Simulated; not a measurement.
## In_Si in Si3N4 (P6_3/m), charge 0

Wanted: the geometry of In_Si at charge 0 in Si3N4 (P6_3/m), and the states that it brings. We take a cell of 126 host atoms with 1 Si taken out and 1 In put in.

Program: an electronic-structure code. Level of theory: plane-wave PAW DFT, PBEsol; relaxation and single points of a defect supercell. Results are calculated unless marked as measured.

## 1. The structure

The cell holds 126 atoms: 53 Si, 72 N and 1 In. Its edges and angles: a = 13.206 Å, b = 13.206 Å, c = 8.731 Å, α = 90.0°, β = 90.0°, γ = 120.0°. It derives from Si3N4 (space group P6_3/m). Nearest the centre at fractional (0.353, 0.473, 0.583): In44 at 0.00 Å, N62 at 1.73 Å, N113 at 1.74 Å, N71 at 1.74 Å, N67 at 1.74 Å, Si86 at 2.91 Å, Si2 at 2.91 Å, Si56 at 3.00 Å.

Screening for the image-charge correction: ε∞ = (4.29, 4.29, 4.37), ε0 = (8.29, 8.29, 8.25), from a response run on this crystal (DFPT, PBEsol) at that run's own cell.

The cell's shortest repeat is 8.7 Å.

The total moment is held at 1 μB.

## 2. Relaxation, PBEsol

Random displacements of about 0.05 Å break the site symmetry at the start, so that the relaxation can reach a distorted minimum if there is one. Forces are taken at one point at (¼, ¼, ¼). The electron count is odd, so at least one spin is unpaired; this run locks the moment at 1 μB.

q0_M1.relax/input.yaml reads:

```yaml
crystal:
  lattice:
    - [11.43668588, 6.60297367, 0.0]
    - [-11.43668588, 6.60297367, 0.0]
    - [0.0, 0.0, 2.91025578]
  atoms:
    - { symbol: Si, position: [0.01950046, 0.80655545, 0.75] }
    - { symbol: Si, position: [0.3528338, 0.47322211, 0.75] }
    - { symbol: Si, position: [0.68616713, 0.13988878, 0.75] }
    - { symbol: Si, position: [0.21294502, 0.01950046, 0.25] }
    - { symbol: Si, position: [0.54627835, 0.68616713, 0.25] }
    - { symbol: Si, position: [0.87961168, 0.3528338, 0.25] }
    - { symbol: Si, position: [0.13988878, 0.45372165, 0.25] }
    - { symbol: Si, position: [0.47322211, 0.12038832, 0.25] }
    - { symbol: Si, position: [0.80655545, 0.78705498, 0.25] }
    - { symbol: Si, position: [0.19344455, 0.21294502, 0.75] }
    - { symbol: Si, position: [0.52677789, 0.87961168, 0.75] }
    - { symbol: Si, position: [0.86011122, 0.54627835, 0.75] }
    - { symbol: Si, position: [0.12038832, 0.6471662, 0.75] }
    - { symbol: Si, position: [0.45372165, 0.31383287, 0.75] }
    - { symbol: Si, position: [0.78705498, 0.98049954, 0.75] }
    - { symbol: Si, position: [0.31383287, 0.86011122, 0.25] }
    - { symbol: Si, position: [0.6471662, 0.52677789, 0.25] }
    - { symbol: Si, position: [0.98049954, 0.19344455, 0.25] }
    - { symbol: "N", position: [0.0, 0.66666667, 0.75] }
    - { symbol: "N", position: [0.33333333, 0.33333333, 0.75] }
    - { symbol: "N", position: [0.66666667, 0.0, 0.75] }
    - { symbol: "N", position: [0.0, 0.33333333, 0.25] }
    - { symbol: "N", position: [0.33333333, 0.0, 0.25] }
    - { symbol: "N", position: [0.66666667, 0.66666667, 0.25] }
    - { symbol: "N", position: [0.21345843, 0.45653274, 0.75] }
    - { symbol: "N", position: [0.54679176, 0.12319941, 0.75] }
    - { symbol: "N", position: [0.8801251, 0.78986608, 0.75] }
    - { symbol: "N", position: [0.09025902, 0.8801251, 0.25] }
    - { symbol: "N", position: [0.42359235, 0.54679176, 0.25] }
    - { symbol: "N", position: [0.75692569, 0.21345843, 0.25] }
    - { symbol: "N", position: [0.12319941, 0.57640765, 0.25] }
    - { symbol: "N", position: [0.45653274, 0.24307431, 0.25] }
    - { symbol: "N", position: [0.78986608, 0.90974098, 0.25] }
    - { symbol: "N", position: [0.21013392, 0.09025902, 0.75] }
    - { symbol: "N", position: [0.54346726, 0.75692569, 0.75] }
    - { symbol: "N", position: [0.87680059, 0.42359235, 0.75] }
    - { symbol: "N", position: [0.1198749, 0.21013392, 0.25] }
    - { symbol: "N", position: [0.45320824, 0.87680059, 0.25] }
    - { symbol: "N", position: [0.78654157, 0.54346726, 0.25] }
    - { symbol: "N", position: [0.24307431, 0.78654157, 0.75] }
    - { symbol: "N", position: [0.57640765, 0.45320824, 0.75] }
    - { symbol: "N", position: [0.90974098, 0.1198749, 0.75] }
  supercell: [1, 1, 3]
  defects: [{ substitution: { at: 43, symbol: In } }]
basis:
  ecutwfc: 420
  xc_grid: 2
hamiltonian:
  xc: pbesol
  pseudopotentials: { kind: paw, paw: { folder: soft_1 }, xc_functional: pbe }
kpoints:
  mp_grid: { grid: [1, 1, 1], shift: [0.25, 0.25, 0.25] }
magnetization:
  spin_polarized: true
  initial_magnetization: 1
  spin_locking: { lock_magnetization: hard }
scf:
  occupations: { method: fixed }
  max_iter: 60
output:
  forces: true
  charged_corrections: { epsilon: [4.29, 4.29, 4.37], static_epsilon: [8.29, 8.29, 8.25] }
relax:
  f_tol: 0.02
  max_steps: 80
  random_displacement: { amplitude: 0.05, seed: 1047 }
checkpoint:
  write: "../q0_M1.relax.run"
  compress: false
  write_wavefunctions: true
  write_every: 100000
```

Command:

```
> dft run input.yaml --threads 4 --pin off --max-ram 15073MiB --backend cpu --events-out ev --progress --plain --runs-dir out
```

Numbers of over 12 decimals in the logs are rounded to 6 here.

The log of the run:

```text
[... repeated set-up lines and file paths are left out, and long positions are rounded to six places ...]
Engine: dft, aarch64-unknown-linux-gnu
Pseudopotentials: kind: paw
Pseudopotential: Si, paw, valence charge 4, recommended cutoff 420 eV (normal), soft_1/Si.paw
Pseudopotential: N, paw, valence charge 5, recommended cutoff 420 eV (normal), soft_1/N.paw
Pseudopotential: In, paw, valence charge 13, recommended cutoff 420 eV (normal), soft_1/In.paw
Functional definition: PBEsol
  exchange = pbesol_x
  correlation = pbesol_c
Crystal: 126 atoms, lattice volume = 1318.628 Å³
Basis set: ecut = 420 eV, 25805 PW (Γ), exchange–correlation on 180×180×120 points (8 copies of the dense FFT grid, shifted against one another)
Bands: 419, of which v1, the nominal top of the filled ones, is band 293 counted from 1 (292 counted from 0)
Symmetry: 1 space group operations
k-points: 1
Non-local potential: Si, projectors of the file, l = 0: 2, l = 1: 2, l = 2: 1
Non-local potential: N, projectors of the file, l = 0: 2, l = 1: 2, l = 2: 1
Non-local potential: In, projectors of the file, l = 0: 2, l = 1: 2, l = 2: 2, l = 3: 1
PAW form: soft (Blöchl's): semilocal exchange-correlation on the pseudo side does not see the compensation charge
PAW frozen core: Si, regenerated for the run's functional, and the local potential with it (the file was generated under x = pbe(κ = 0.804, μ = 0.219515), c = pbe(β = 0.066725))
PAW frozen core: N, regenerated for the run's functional, and the local potential with it (the file was generated under x = pbe(κ = 0.804, μ = 0.219515), c = pbe(β = 0.066725))
PAW frozen core: In, regenerated for the run's functional, and the local potential with it (the file was generated under x = pbe(κ = 0.804, μ = 0.219515), c = pbe(β = 0.066725))
PAW one-centre angular grid: Si, 110 points (default); XC on 64 Gauss nodes
PAW one-centre angular grid: N, 110 points (default); XC on 64 Gauss nodes
PAW one-centre angular grid: In, 590 points (default); XC on 64 Gauss nodes
Initial density: superposition of atomic densities (chi_scale 0.1, normalization cell, long waves kept (reshape's long-wave potential 0.31 eV rms))
Starting moments: Σ|m| = 1 μB on 126 of 126 sites
Initial wavefunctions: pseudopotential atomic-orbital guess
Functional: x = pbesol(κ = 0.804, μ = 0.123457), c = pbesol(β = 0.046)
SCF iter   1: F=—  HF=-65951.629383 eV  |F-HF|=—  |Δ(HF+E_count)|=         —  Δρ=7.44e-2 (↑7.44e-2 ↓7.38e-2)  dr2=3.11e2  dr2_m=4.09e-2  M=1.000 μB ∫|m|=1.012 μB  β_m=0.30  ethr=3.10e-3  ⟨swp⟩=7.0  Hψ=3322  notcnv=0  defer=244
preconditioner: auto → Resta (q_TF=auto, 2.383 Å⁻¹)  ε∞=3.5  [insulator: Δε(μ)=0.077 eV  Ē_g=15.497 eV  n_scr=282 (ndim 8)  ℏωp=24.7 eV  f_vac=0.009  ε∞_Penn≈3.5]
spin=Collinear: Resta preconditioning applied to the charge; magnetization (m = ρ↑ − ρ↓) channel mixes plain (no charge-response kernel on spin).
SCF iter   2: F=—  HF=-65876.647092 eV  |F-HF|=—  |Δ(HF+E_count)|=    7.50e1  Δρ=3.81e-2 (↑3.81e-2 ↓3.78e-2)  dr2=8.07e1  dr2_m=1.62e-2  M=1.000 μB ∫|m|=1.019 μB  β_m=0.44  ethr=3.10e-3  ⟨swp⟩=3.0  Hψ=1457  notcnv=0  defer=248
SCF iter   3: F=—  HF=-65854.022148 eV  |F-HF|=—  |Δ(HF+E_count)|=    2.26e1  Δρ=1.54e-2 (↑1.39e-2 ↓1.54e-2)  dr2=6.67e0  dr2_m=1.18e-1  M=1.000 μB ∫|m|=1.083 μB  β_m=0.65  ethr=3.10e-3  ⟨swp⟩=4.0  Hψ=1630  notcnv=0  defer=248
SCF iter   4: F=—  HF=-65853.985773 eV  |F-HF|=—  |Δ(HF+E_count)|=   3.64e-2  Δρ=1.14e-2 (↑5.92e-3 ↓1.14e-2)  dr2=5.87e0  dr2_m=1.65e-1  M=1.000 μB ∫|m|=1.154 μB  β_m=0.56  ethr=1.14e-3  ⟨swp⟩=4.5  Hψ=1754  notcnv=0  defer=247
SCF iter   5: F=—  HF=-65853.186148 eV  |F-HF|=—  |Δ(HF+E_count)|=   8.00e-1  Δρ=7.07e-3 (↑1.68e-3 ↓7.07e-3)  dr2=1.99e0  dr2_m=1.21e-1  M=1.000 μB ∫|m|=1.129 μB  β_m=0.51  ethr=1.00e-3  ⟨swp⟩=4.0  Hψ=1042  notcnv=0  defer=249
SCF iter   6: F=—  HF=-65853.042528 eV  |F-HF|=—  |Δ(HF+E_count)|=   1.44e-1  Δρ=4.00e-3 (↑1.23e-3 ↓4.00e-3)  dr2=6.21e-1  dr2_m=3.94e-2  M=1.000 μB ∫|m|=1.090 μB  β_m=0.65  ethr=3.40e-4  ⟨swp⟩=3.0  Hψ=865  notcnv=0  defer=249
SCF iter   7: F=—  HF=-65853.042069 eV  |F-HF|=—  |Δ(HF+E_count)|=   4.58e-4  Δρ=2.62e-3 (↑9.93e-4 ↓2.62e-3)  dr2=3.18e-1  dr2_m=1.42e-2  M=1.000 μB ∫|m|=1.086 μB  β_m=0.56  ethr=1.06e-4  ⟨swp⟩=4.0  Hψ=1037  notcnv=0  defer=249
SCF iter   8: F=—  HF=-65853.023451 eV  |F-HF|=—  |Δ(HF+E_count)|=   1.86e-2  Δρ=8.44e-4 (↑4.30e-4 ↓8.44e-4)  dr2=3.35e-2  dr2_m=1.74e-3  M=1.000 μB ∫|m|=1.072 μB  β_m=0.69  ethr=5.43e-5  ⟨swp⟩=3.0  Hψ=617  notcnv=0  defer=249
SCF iter   9: F=—  HF=-65853.033582 eV  |F-HF|=—  |Δ(HF+E_count)|=   1.01e-2  Δρ=1.50e-3 (↑2.61e-4 ↓1.50e-3)  dr2=7.37e-2  dr2_m=6.16e-3  M=1.000 μB ∫|m|=1.081 μB  β_m=0.58  ethr=5.73e-6  ⟨swp⟩=4.0  Hψ=1085  notcnv=0  defer=249  recentre
SCF iter  10: F=—  HF=-65853.030867 eV  |F-HF|=—  |Δ(HF+E_count)|=   2.72e-3  Δρ=5.97e-4 (↑1.30e-4 ↓5.97e-4)  dr2=1.19e-2  dr2_m=9.54e-4  M=1.000 μB ∫|m|=1.075 μB  β_m=0.53  ethr=5.73e-6  ⟨swp⟩=3.5  Hψ=804  notcnv=0  defer=249
SCF iter  11: F=—  HF=-65853.031951 eV  |F-HF|=—  |Δ(HF+E_count)|=   1.08e-3  Δρ=1.82e-4 (↑6.71e-5 ↓1.82e-4)  dr2=1.30e-3  dr2_m=6.86e-5  M=1.000 μB ∫|m|=1.077 μB  β_m=0.49  ethr=2.04e-6  ⟨swp⟩=2.0  Hψ=711  notcnv=0  defer=249
SCF iter  12: F=—  HF=-65853.031736 eV  |F-HF|=—  |Δ(HF+E_count)|=   2.15e-4  Δρ=1.15e-4 (↑3.73e-5 ↓1.15e-4)  dr2=4.12e-4  dr2_m=3.87e-5  M=1.000 μB ∫|m|=1.077 μB  β_m=0.58  ethr=2.22e-7  ⟨swp⟩=2.5  Hψ=1033  notcnv=0  defer=248
SCF iter  13: F=—  HF=-65853.031886 eV  |F-HF|=—  |Δ(HF+E_count)|=   1.51e-4  Δρ=2.44e-5 (↑1.59e-5 ↓2.44e-5)  dr2=2.91e-5  dr2_m=8.09e-7  M=1.000 μB ∫|m|=1.077 μB  β_m=0.59  ethr=7.04e-8  ⟨swp⟩=2.0  Hψ=838  notcnv=0  defer=248
SCF iter  14: F=—  HF=-65853.031916 eV  |F-HF|=—  |Δ(HF+E_count)|=   3.01e-5  Δρ=1.67e-5 (↑8.52e-6 ↓1.67e-5)  dr2=7.96e-6  dr2_m=5.53e-7  M=1.000 μB ∫|m|=1.077 μB  β_m=0.60  ethr=1.71e-9  ⟨swp⟩=4.0  Hψ=2167  notcnv=0
SCF iter  15: F=—  HF=-65853.031920 eV  |F-HF|=—  |Δ(HF+E_count)|=   3.81e-6  Δρ=1.48e-5 (↑3.74e-6 ↓1.48e-5)  dr2=7.58e-6  dr2_m=5.94e-7  M=1.000 μB ∫|m|=1.077 μB  β_m=0.56  ethr=1.36e-9  ⟨swp⟩=3.0  Hψ=1868  notcnv=0
SCF iter  16: F=—  HF=-65853.031921 eV  |F-HF|=—  |Δ(HF+E_count)|=   3.88e-7  Δρ=7.47e-6 (↑2.15e-6 ↓7.47e-6)  dr2=1.76e-6  dr2_m=1.40e-7  M=1.000 μB ∫|m|=1.077 μB  β_m=0.49  ethr=1.30e-9  ⟨swp⟩=3.0  Hψ=1771  notcnv=0
SCF iter  17: F=-65853.031920 eV  HF=-65853.031921 eV  |F-HF|=2.26e-7  |Δ(HF+E_count)|=   2.72e-8  Δρ=2.69e-6 (↑1.01e-6 ↓2.69e-6)  dr2=3.04e-7  dr2_m=1.57e-8  M=1.000 μB ∫|m|=1.077 μB  ethr=3.01e-10  ⟨swp⟩=2.5  Hψ=1346  notcnv=0
SCF 1 converged in 17 iterations: F = -65853.031920 eV  dr2 = 3.04e-7
[...]
SCF iter   1: F=—  HF=-65862.316176 eV  |F-HF|=—  |Δ(HF+E_count)|=         —  Δρ=3.03e-4 (↑1.70e-4 ↓3.03e-4)  dr2=3.31e-3  dr2_m=1.90e-4  M=1.000 μB ∫|m|=1.082 μB  β_m=0.30  ethr=3.76e-6  ⟨swp⟩=5.0  Hψ=1604  notcnv=0  defer=249
SCF iter   2: F=—  HF=-65862.316259 eV  |F-HF|=—  |Δ(HF+E_count)|=   8.38e-5  Δρ=6.36e-4 (↑1.27e-4 ↓6.36e-4)  dr2=1.33e-2  dr2_m=1.06e-3  M=1.000 μB ∫|m|=1.083 μB  β_m=0.22  ethr=5.65e-7  ⟨swp⟩=1.5  Hψ=913  notcnv=0  defer=249  recentre
SCF iter   3: F=—  HF=-65862.315889 eV  |F-HF|=—  |Δ(HF+E_count)|=   3.71e-4  Δρ=1.85e-4 (↑1.18e-4 ↓1.85e-4)  dr2=1.21e-3  dr2_m=6.24e-5  M=1.000 μB ∫|m|=1.082 μB  β_m=0.28  ethr=5.65e-7  ⟨swp⟩=2.0  Hψ=716  notcnv=0  defer=244
SCF iter   4: F=—  HF=-65862.315675 eV  |F-HF|=—  |Δ(HF+E_count)|=   2.14e-4  Δρ=3.70e-5 (↑3.07e-5 ↓3.70e-5)  dr2=6.42e-5  dr2_m=1.15e-6  M=1.000 μB ∫|m|=1.082 μB  β_m=0.36  ethr=2.07e-7  ⟨swp⟩=2.0  Hψ=1035  notcnv=0  defer=244
SCF iter   5: F=—  HF=-65862.315234 eV  |F-HF|=—  |Δ(HF+E_count)|=   4.41e-4  Δρ=2.42e-5 (↑1.23e-5 ↓2.42e-5)  dr2=1.77e-5  dr2_m=1.32e-6  M=1.000 μB ∫|m|=1.082 μB  β_m=0.42  ethr=1.10e-8  ⟨swp⟩=2.0  Hψ=1084  notcnv=0  defer=244
SCF iter   6: F=—  HF=-65862.315233 eV  |F-HF|=—  |Δ(HF+E_count)|=   7.26e-7  Δρ=6.15e-6 (↑5.69e-6 ↓6.15e-6)  dr2=1.67e-6  dr2_m=2.14e-8  M=1.000 μB ∫|m|=1.082 μB  β_m=0.50  ethr=3.03e-9  ⟨swp⟩=1.0  Hψ=594  notcnv=0  defer=244
SCF iter   7: F=—  HF=-65862.315234 eV  |F-HF|=—  |Δ(HF+E_count)|=   1.22e-7  Δρ=3.94e-6 (↑2.38e-6 ↓3.94e-6)  dr2=6.40e-7  dr2_m=2.02e-8  M=1.000 μB ∫|m|=1.082 μB  β_m=0.47  ethr=2.86e-10  ⟨swp⟩=2.0  Hψ=1121  notcnv=0  defer=244
iter 8 did not close the SCF: its close was put off for a magnetic moment that had not settled (scf_convergence_deferred on its scf_iter line)
SCF iter   8: F=-65862.315234 eV  HF=-65862.315234 eV  |F-HF|=4.60e-9  |Δ(HF+E_count)|=   1.76e-8  Δρ=1.56e-6 (↑1.04e-6 ↓1.56e-6)  dr2=9.44e-8  dr2_m=6.56e-9  M=1.000 μB ∫|m|=1.082 μB  β_m=0.68  ethr=1.71e-11  ⟨swp⟩=2.0  Hψ=2449  notcnv=0
iter 9 did not close the SCF: its close was put off for a magnetic moment that had not settled (scf_convergence_deferred on its scf_iter line)
SCF iter   9: F=-65862.315234 eV  HF=-65862.315234 eV  |F-HF|=3.51e-8  |Δ(HF+E_count)|=   3.97e-8  Δρ=1.10e-6 (↑4.18e-7 ↓1.10e-6)  dr2=5.07e-8  dr2_m=2.42e-9  M=1.000 μB ∫|m|=1.082 μB  β_m=0.59  ethr=1.61e-11  ⟨swp⟩=2.0  Hψ=1995  notcnv=0
iter 10 did not close the SCF: its close was put off for a magnetic moment that had not settled (scf_convergence_deferred on its scf_iter line)
SCF iter  10: F=-65862.315234 eV  HF=-65862.315234 eV  |F-HF|=4.26e-8  |Δ(HF+E_count)|=   2.91e-9  Δρ=1.25e-6 (↑2.15e-7 ↓1.25e-6)  dr2=5.34e-8  dr2_m=4.27e-9  M=1.000 μB ∫|m|=1.082 μB  β_m=0.50  ethr=8.66e-12  ⟨swp⟩=2.0  Hψ=1959  notcnv=0
iter 11 did not close the SCF: its close was put off for a magnetic moment that had not settled (scf_convergence_deferred on its scf_iter line)
SCF iter  11: F=-65862.315234 eV  HF=-65862.315234 eV  |F-HF|=1.41e-8  |Δ(HF+E_count)|=  4.95e-10  Δρ=7.49e-7 (↑1.11e-7 ↓7.49e-7)  dr2=1.85e-8  dr2_m=1.54e-9  M=1.000 μB ∫|m|=1.082 μB  β_m=0.74  ethr=8.66e-12  ⟨swp⟩=1.0  Hψ=1440  notcnv=0
SCF iter  12: F=-65862.315234 eV  HF=-65862.315234 eV  |F-HF|=6.11e-10  |Δ(HF+E_count)|=   1.08e-9  Δρ=1.72e-7 (↑8.11e-8 ↓1.72e-7)  dr2=1.05e-9  dr2_m=4.64e-11  M=1.000 μB ∫|m|=1.082 μB  ethr=3.17e-12  ⟨swp⟩=1.0  Hψ=1440  notcnv=0
SCF 6 converged in 12 iterations: F = -65862.315234 eV  dr2 = 1.05e-9
relax step   6: F+E_penalty+E_count = -65862.31523366 eV  Δ(F+E_penalty+E_count) = -7.060e-4 eV  max|allowed force component| = 1.422e-2 eV/Å  Δτ_max = 0.0070 Å  (12 SCF iters, accepted)
NSCF: frozen V_eff on 1 k-points
the band table was solved once a step of the walk had ended and its energy, with any forces and stress, was formed, with the checks that follow a solve (4429 applications of the Hamiltonian). They found nothing against the state; [...]
SCF converged after 12 iterations
Stability checked in part: among states of this total moment the steps that led to this state did not find it unstable. No probe was made; neither looks for a lower state of another moment (fixed_total_moment; see scf.lower_state_search)
Magnetization: 1.0000 μB (293.0000 up, 292.0000 down)
Absolute magnetization: 1.0842 μB (∫|ρ↑−ρ↓|, with the PAW one-centre terms)
Spin contamination: 0.0009 ħ² per cell (⟨S²⟩ above its minimum at these occupations)
Per-site moments (μB) at R_I (Å): [(-3.381510741038179e-5, 0.711602), (-0.000106657, 0.686843), (5.084734218236975e-6, 0.710193), [... 123 left out ...]
Free energy (F): -65862.315234 eV
Harris-Foulkes:  -65862.315234 eV  (|F-HF|=6.11e-10)
Internal energy: -65862.315234 eV  (E = F + TS)
E sigma→0 (E₀):  -65862.315234 eV
Fermi energy:    8.015556 (↑ 7.988270, ↓ 8.015556) eV
--- Per-component energies (eV) ---
  E_band       = 496.003063
  E_kinetic    = 12148.139901
  E_local      = -19553.851644  (includes V_loc(G=0)·N_el)
  E_nonlocal   = 3987.520926
  E_hartree    = 6986.975110
  E_xc         = -7464.343127
  E_vxc        = -8179.317863  (∫ρ·V_xc dr)
  E_paw        = -39440.730687  (= ΣΔE_a)
  E_vpaw       = -1880.503381  (= ΣTr[D̂ρ^β])
  E_aug_tail   = 0.064985  (compensation charges beyond the density's cutoff)
  E_ewald      = -22530.022433
  E_core_change = 3.931735  (= ΣΔE_core)
  E_smearing   = -0.000000  (= −TS)
  E_closure    = -0.000000  (closes the sum)
  Σ components = -65862.315234   (vs F -65862.315234, Δ=0.00e0)
--- Forces (eV/Å), atoms counted from 1 ---
  atom   1  Si     0.00693482    -0.00446102    -0.00299532
  atom   2  Si    -0.00694223     0.00749423     0.00948375
  [... 41 atoms left out ...]
  atom  44  In     0.01033155     0.00785408    -0.00453295
  [... 2 atoms left out ...]
  atom  47  Si    -0.00230081    -0.01175752     0.00015857
  [... 4 atoms left out ...]
  atom  52  Si    -0.00015430     0.00070116     0.00001441
  [... 3 atoms left out ...]
  atom  56  Si     0.00159603    -0.00073770     0.00112774
  [... 5 atoms left out ...]
  atom  62  N      0.00739113     0.00013650     0.00044759
  [... 4 atoms left out ...]
  atom  67  N     -0.00353970    -0.00972373    -0.00277848
  [... 3 atoms left out ...]
  atom  71  N     -0.00190098     0.01422323    -0.00122916
  [... 14 atoms left out ...]
  atom  86  Si     0.00181571     0.00190730    -0.00045069
  [... 26 atoms left out ...]
  atom 113  N     -0.00144569     0.00827287     0.00029559
  [... 13 atoms left out ...]
  max |Σ_I F_I| component: 7.11e-6 eV/Å
--- Band table (eV) ---
  k-point 0 ↑: bands = ["-9.7736", "-9.6314", "-9.5399", "-9.1394", [... 411 left out ...] "17.2712", "17.3084", "17.3320", "17.3449"]
  k-point 0 ↓: bands = ["-9.7652", "-9.6239", "-9.5247", "-9.1299", [... 411 left out ...] "17.2770", "17.3141", "17.3372", "17.3502"]
--- Relaxed structure (6 steps of the walk, 6 accepted, 0 SCFs on fresh bases) ---
  F+E_penalty+E_count = -65862.31523366 eV   max|allowed force component| = 1.422e-2 eV/Å
  atoms:
    - { symbol: Si, position: [0.019454, 0.805994, 0.248259] }
    - { symbol: Si, position: [0.353305, 0.477061, 0.245612] }
    [... 41 atoms left out ...]
    - { symbol: In, position: [0.358814, 0.476140, 0.582809] }
    [... 2 atoms left out ...]
    - { symbol: Si, position: [0.553865, 0.693315, 0.411025] }
    [... 4 atoms left out ...]
    - { symbol: Si, position: [0.187781, 0.202389, 0.583038] }
    [... 3 atoms left out ...]
    - { symbol: Si, position: [0.457388, 0.309081, 0.583056] }
    [... 5 atoms left out ...]
    - { symbol: N, position: [0.329502, 0.309612, 0.583008] }
    [... 4 atoms left out ...]
    - { symbol: N, position: [0.194283, 0.451419, 0.582804] }
    [... 3 atoms left out ...]
    - { symbol: N, position: [0.437290, 0.559042, 0.389174] }
    [... 14 atoms left out ...]
    - { symbol: Si, position: [0.353187, 0.477117, 0.919630] }
    [... 26 atoms left out ...]
    - { symbol: N, position: [0.437203, 0.559188, 0.776254] }
    [... 13 atoms left out ...]
```

Wall time 9.3 min (4 threads of Arm Neoverse V1, shared host); peak memory 5.6 GiB.

Step by step:

```
step  energy less that of the first step (eV)  largest force component (eV/Å)
   1                                   0.0000                         11.2771
   2                                  -7.0262                          2.8485
   3                                  -9.2055                          0.4539
   4                                  -9.2670                          0.2737
   5                                  -9.2826                          0.0345
   6                                  -9.2833                          0.0142
```

The atoms that moved most (Å, from the sites as typed, ahead of the random displacement, the mean shift of all atoms taken out):

```
atom      dx      dy      dz  length
 N62   0.228  -0.183   0.001   0.293
 N71   0.017   0.170  -0.236   0.291
N113   0.014   0.170   0.233   0.289
 N67  -0.160  -0.162  -0.001   0.228
 N76   0.025  -0.145   0.001   0.147
N119   0.006   0.129   0.027   0.132
 N35   0.006   0.126  -0.031   0.129
Si52   0.056  -0.109   0.001   0.122
```

The largest force component ends at 0.0142 eV/Å, within the tolerance of 0.02 eV/Å. The energy fell by 9.28 eV, counted from the randomly displaced start.

Neighbours of In44 at the end:

```
atom  distance (Å)
N113         1.998
 N71         1.999
 N67         2.029
 N62         2.033
Si86         2.942
 Si2         2.945
 N83         3.005
Si56         3.071
Si89         3.117
Si47         3.118
```

(Part 1 of 2 ends here.)

[Logs are printed without paths, hosts, clocks, repeated set-up lines and the standing remarks that a program may print on its own settings, such as how far it seeks lower states.]

[Hosts, paths, dates, database ids (printed as entryN), source tags and the programs' standing remarks are cut or masked in the printed files.]

[A defect's name tells the site on which it was built; relaxed atoms can leave that site.]

[For some hosts the program warned that the k-mesh of the response run may be too coarse for force constants and the static dielectric constant; such warnings are not shown here.]
